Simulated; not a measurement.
# AlH3 (Pnnm), supercell: what relaxation changes, and what the functional changes

Question: how much do forces, bonds and gap change on relaxation, and how much more on changing the functional?

Calculated with an electronic-structure code; Kohn-Sham DFT, PBE, PAW, plane waves; other functionals as single points.

### Step 1. Set-up

The cell holds 192 atoms: 48 Al and 144 H. Its edges and angles: a = 10.761 Å, b = 14.711 Å, c = 11.550 Å, α = 90.0°, β = 90.0°, γ = 90.0°. AlH3 (Pnnm, entry of the Crystallography Open Database) (cell 5.381, 7.356, 5.775, 90, 90, 90), 2 x 2 x 2 conventional cells; positions undisplaced.

### Step 2. The script

The script builds the cell with ASE, so the structure can be rebuilt from this text. Only Γ is sampled; the cell is 10.7 Å or more across in its periodic directions. Occupations are fixed because a gap is expected. No cutoff is typed, so the potentials' recommended one is used (420 eV). Relaxations have a force tolerance of 0.05 eV/Å and at most 150 steps, at fixed cell. Other functionals then run as single points, where residual forces and pressure hint at how far their own minimum lies, scaled by the stiffness.

The input, workflow.py:

```python
import time
import warnings
import numpy as np
from ase.neighborlist import neighbor_list
from ase.spacegroup import crystal
import dft as az

warnings.simplefilter("ignore", az.DeckWarning)
u = crystal(['Al', 'Al', 'H', 'H', 'H', 'H'], [[0, 0, 0.5], [0.78742, 0.08486, 0], [0, 0.5, 0.5], [0.7622, 0.0777, 0.3088], [0.0936, 0.1302, 0], [0.625, 0.2775, 0]],
            spacegroup=58, setting=1, cellpar=[5.3806, 7.3555, 5.7751, 90, 90, 90])
atoms = u.repeat([2, 2, 2])
atoms.wrap()
bond_cut = {('H', 'Al'): 2.17}  # longest bond (A)
print(atoms.get_chemical_formula(), "-", len(atoms), "atoms; cell", atoms.cell.cellpar().round(3))

def setup(atoms):
    return (
        az.Crystal.from_ase(atoms)
        .calculation()
        .functional("pbe")
        .kpoints(1, 1, 1)
        .occupations("fixed")
    )

def relaxed(atoms):
    steps = []
    calc = setup(atoms).relax(force_tolerance=0.05, max_steps=150).forces()
    keep = lambda event: steps.append(event["data"]) if event["event"] == "relax_step" and event["data"].get("accepted", True) else None
    try:
        az.Session.from_yaml(calc.to_yaml()).plan(threads=4).execute(on_event=keep)
    except az.NonConvergedError as error:
        print("relaxation stopped at the step limit:", str(error).split(". ")[0])
    final = atoms.copy()
    if steps[-1].get("cell"):
        final.set_cell(steps[-1]["cell"]["cell_ang"])
    final.positions = steps[-1]["positions_ang"]
    print(f"{len(steps)} steps, energy change {steps[-1]['lagrangian_ev'] - steps[0]['lagrangian_ev']:+.3f} eV, largest force component {steps[-1]['allowed_force_max_ev_ang']:.3f} eV/A", flush=True)
    return final

def gap_of(report):
    e = np.concatenate(report["eigenvalues_ev"]); f = np.concatenate(report["occupations"])
    f = f / f.max()  # a half-filled level counts on both sides, so the gap is then zero
    return e[f > 0.3].max(), e[f < 0.7].min()

free = atoms.copy()
free.set_constraint()
before = setup(free).forces().band_table().stress().run(threads=4).report
start = time.time()
final = relaxed(atoms)
final.set_constraint()
print(f"relaxation took {time.time() - start:.0f} s; cell now", final.cell.cellpar().round(3))
after = setup(final).forces().band_table().stress().run(threads=4).report
print("              F (eV/atom)  largest force  gap (eV)  P (GPa)")
for name, r in (("as built", before), ("relaxed", after)):
    homo, lumo = gap_of(r)
    print(f"{name:12s} {r['free_energy_ev'] / len(atoms):12.5f} {np.linalg.norm(r['forces_ev_ang'], axis=1).max():14.3f} {max(lumo - homo, 0):9.3f} {np.trace(r['stress_gpa']) / 3:8.2f}")

def bonds(a):
    i, j, d = neighbor_list("ijd", a, bond_cut)
    pair = np.array(["-".join(sorted(p)) for p in zip(np.array(a.symbols)[i], np.array(a.symbols)[j])])
    return {str(p): (int((pair == p).sum() // 2), round(float(d[pair == p].mean()), 3), round(float(d[pair == p].std()), 3)) for p in sorted(set(pair))}

print("bonds as built (count, mean, spread):", bonds(atoms))
print("bonds relaxed:                       ", bonds(final))
print("other functionals on the relaxed geometry")
print("    functional  rms force (eV/A)  gap (eV)  P (GPa)  time (s)")
for xc, vdw in [("pbe", "d4"), ("rpbe", None), ("revpbe", "d3bj"), ("pbe0", None)]:
    start = time.time()
    try:
        r = setup(final).functional(xc, dispersion=vdw or 'none').forces().band_table().stress().run(threads=4).report
    except az.DftError as error:
        print(xc, 'failed:', str(error)[:110])
        continue
    homo, lumo = gap_of(r)
    print(f"{xc + ('+' + vdw if vdw else ''):>14s} {np.sqrt(np.mean(np.square(r['forces_ev_ang']))):17.3f} {max(lumo - homo, 0):9.3f} {np.trace(r['stress_gpa']) / 3:8.2f} {time.time() - start:9.1f}", flush=True)
```

On the command line:

```bash
$ python workflow.py
```

The log of the run:

```text
H144Al48 - 192 atoms; cell [10.761 14.711 11.55  90.    90.    90.   ]
4 steps, energy change -6.953 eV, largest force component 0.015 eV/A
relaxation took 25 s; cell now [10.761 14.711 11.55  90.    90.    90.   ]
              F (eV/atom)  largest force  gap (eV)  P (GPa)
as built       -146.23796          0.764     3.085     0.25
relaxed        -146.27417          0.021     3.416     1.31
bonds as built (count, mean, spread): {'Al-H': (288, 1.737, 0.053)}
bonds relaxed:                        {'Al-H': (288, 1.721, 0.022)}
other functionals on the relaxed geometry
    functional  rms force (eV/A)  gap (eV)  P (GPa)  time (s)
        pbe+d4             0.012     3.416    -0.12      13.9
          rpbe             0.009     3.579     2.72      11.3
   revpbe+d3bj             0.013     3.542    -1.08      10.8
          pbe0             0.029     5.253    -0.38     269.7
```

It took 5.8 min on 4 threads of Arm Neoverse V1, shared host; peak memory 5.2 GiB.

### Step 3. Looking at the results

The atoms that moved most (Å):

```
atom      dx      dy     dz  length
 H22  -0.278  -0.184  0.000   0.333
 H23  -0.278   0.184  0.000   0.333
 H47  -0.278   0.184  0.000   0.333
 H46  -0.278  -0.184  0.000   0.333
H118  -0.278  -0.184  0.000   0.333
H119  -0.278   0.184  0.000   0.333
H143  -0.278   0.184  0.000   0.333
H142  -0.278  -0.184  0.000   0.333
```

These labels count atoms from 1, where the script counts from 0.

### Step 4. What came out

| Item | Value |
| --- | --- |
| energy gained by relaxing | 36.2 meV/atom |
| largest force | 0.76 → 0.021 eV/Å |
| gap on the mesh | 3.09 → 3.42 eV |
| pressure | 0.25 → 1.31 GPa |
| residual force on the relaxed geometry | 0.0091 eV/Å (RPBE) to 0.029 eV/Å (PBE0) |
| gap under the other functionals | 3.42 eV (PBE+D4) to 5.25 eV (PBE0) |
| pressure under the other functionals | -1.1 GPa (revpbe+D3(BJ)) to 2.7 GPa (RPBE), against 1.3 GPa for the relaxing one |

**Reading.** Relaxing lowers the energy by 36.2 meV/atom over 4 accepted steps, the start counted. Mean bond lengths within the typed cutoffs (spread in brackets): Al-H 1.737 (0.053) → 1.721 (0.022) Å. Relaxing widens the gap by 0.33 eV. On that geometry PBE0 leaves the largest residual forces, 0.029 eV/Å r.m.s. against 0.0067 for the functional that relaxed it. The other functionals move the gap by up to 1.8 eV, against 0.33 eV for the relaxation. Unless the band edges fold onto the sampled k-points, the gap at this level is narrower than the printed one, by up to an eV in wide bands, and a small gap may close. Local and semilocal functionals put gaps too low. The library's default PAW files were made with PBE and serve all functionals here, which enters the differences. The hybrid runs on one k-point, and its convergence with cell size wasn't tested, so its results are rough. The k-sampling is coarse for a crystal this narrow and wasn't tested: pressures can be off by a GPa or more, gaps can be off by tenths of an eV or more and small forces by their own size; differences on the same mesh are the more reliable part, a hybrid's apart. Notices that the program raised in these runs, those on memory apart (the script silences some of them): stress exchange threshold loose and stress SCF threshold loose.

[Logs are printed without paths, hosts, clocks, repeated set-up lines and the standing remarks that a program may print on its own settings, such as how far it seeks lower states.]

[Hosts, paths, dates, database ids (printed as entryN), source tags and the programs' standing remarks are cut or masked in the printed files.]

[Scripts of this kind were picked in part by their result: those with far moves, changed bonds, near-zero gaps or large misses at database cells are mostly left out.]
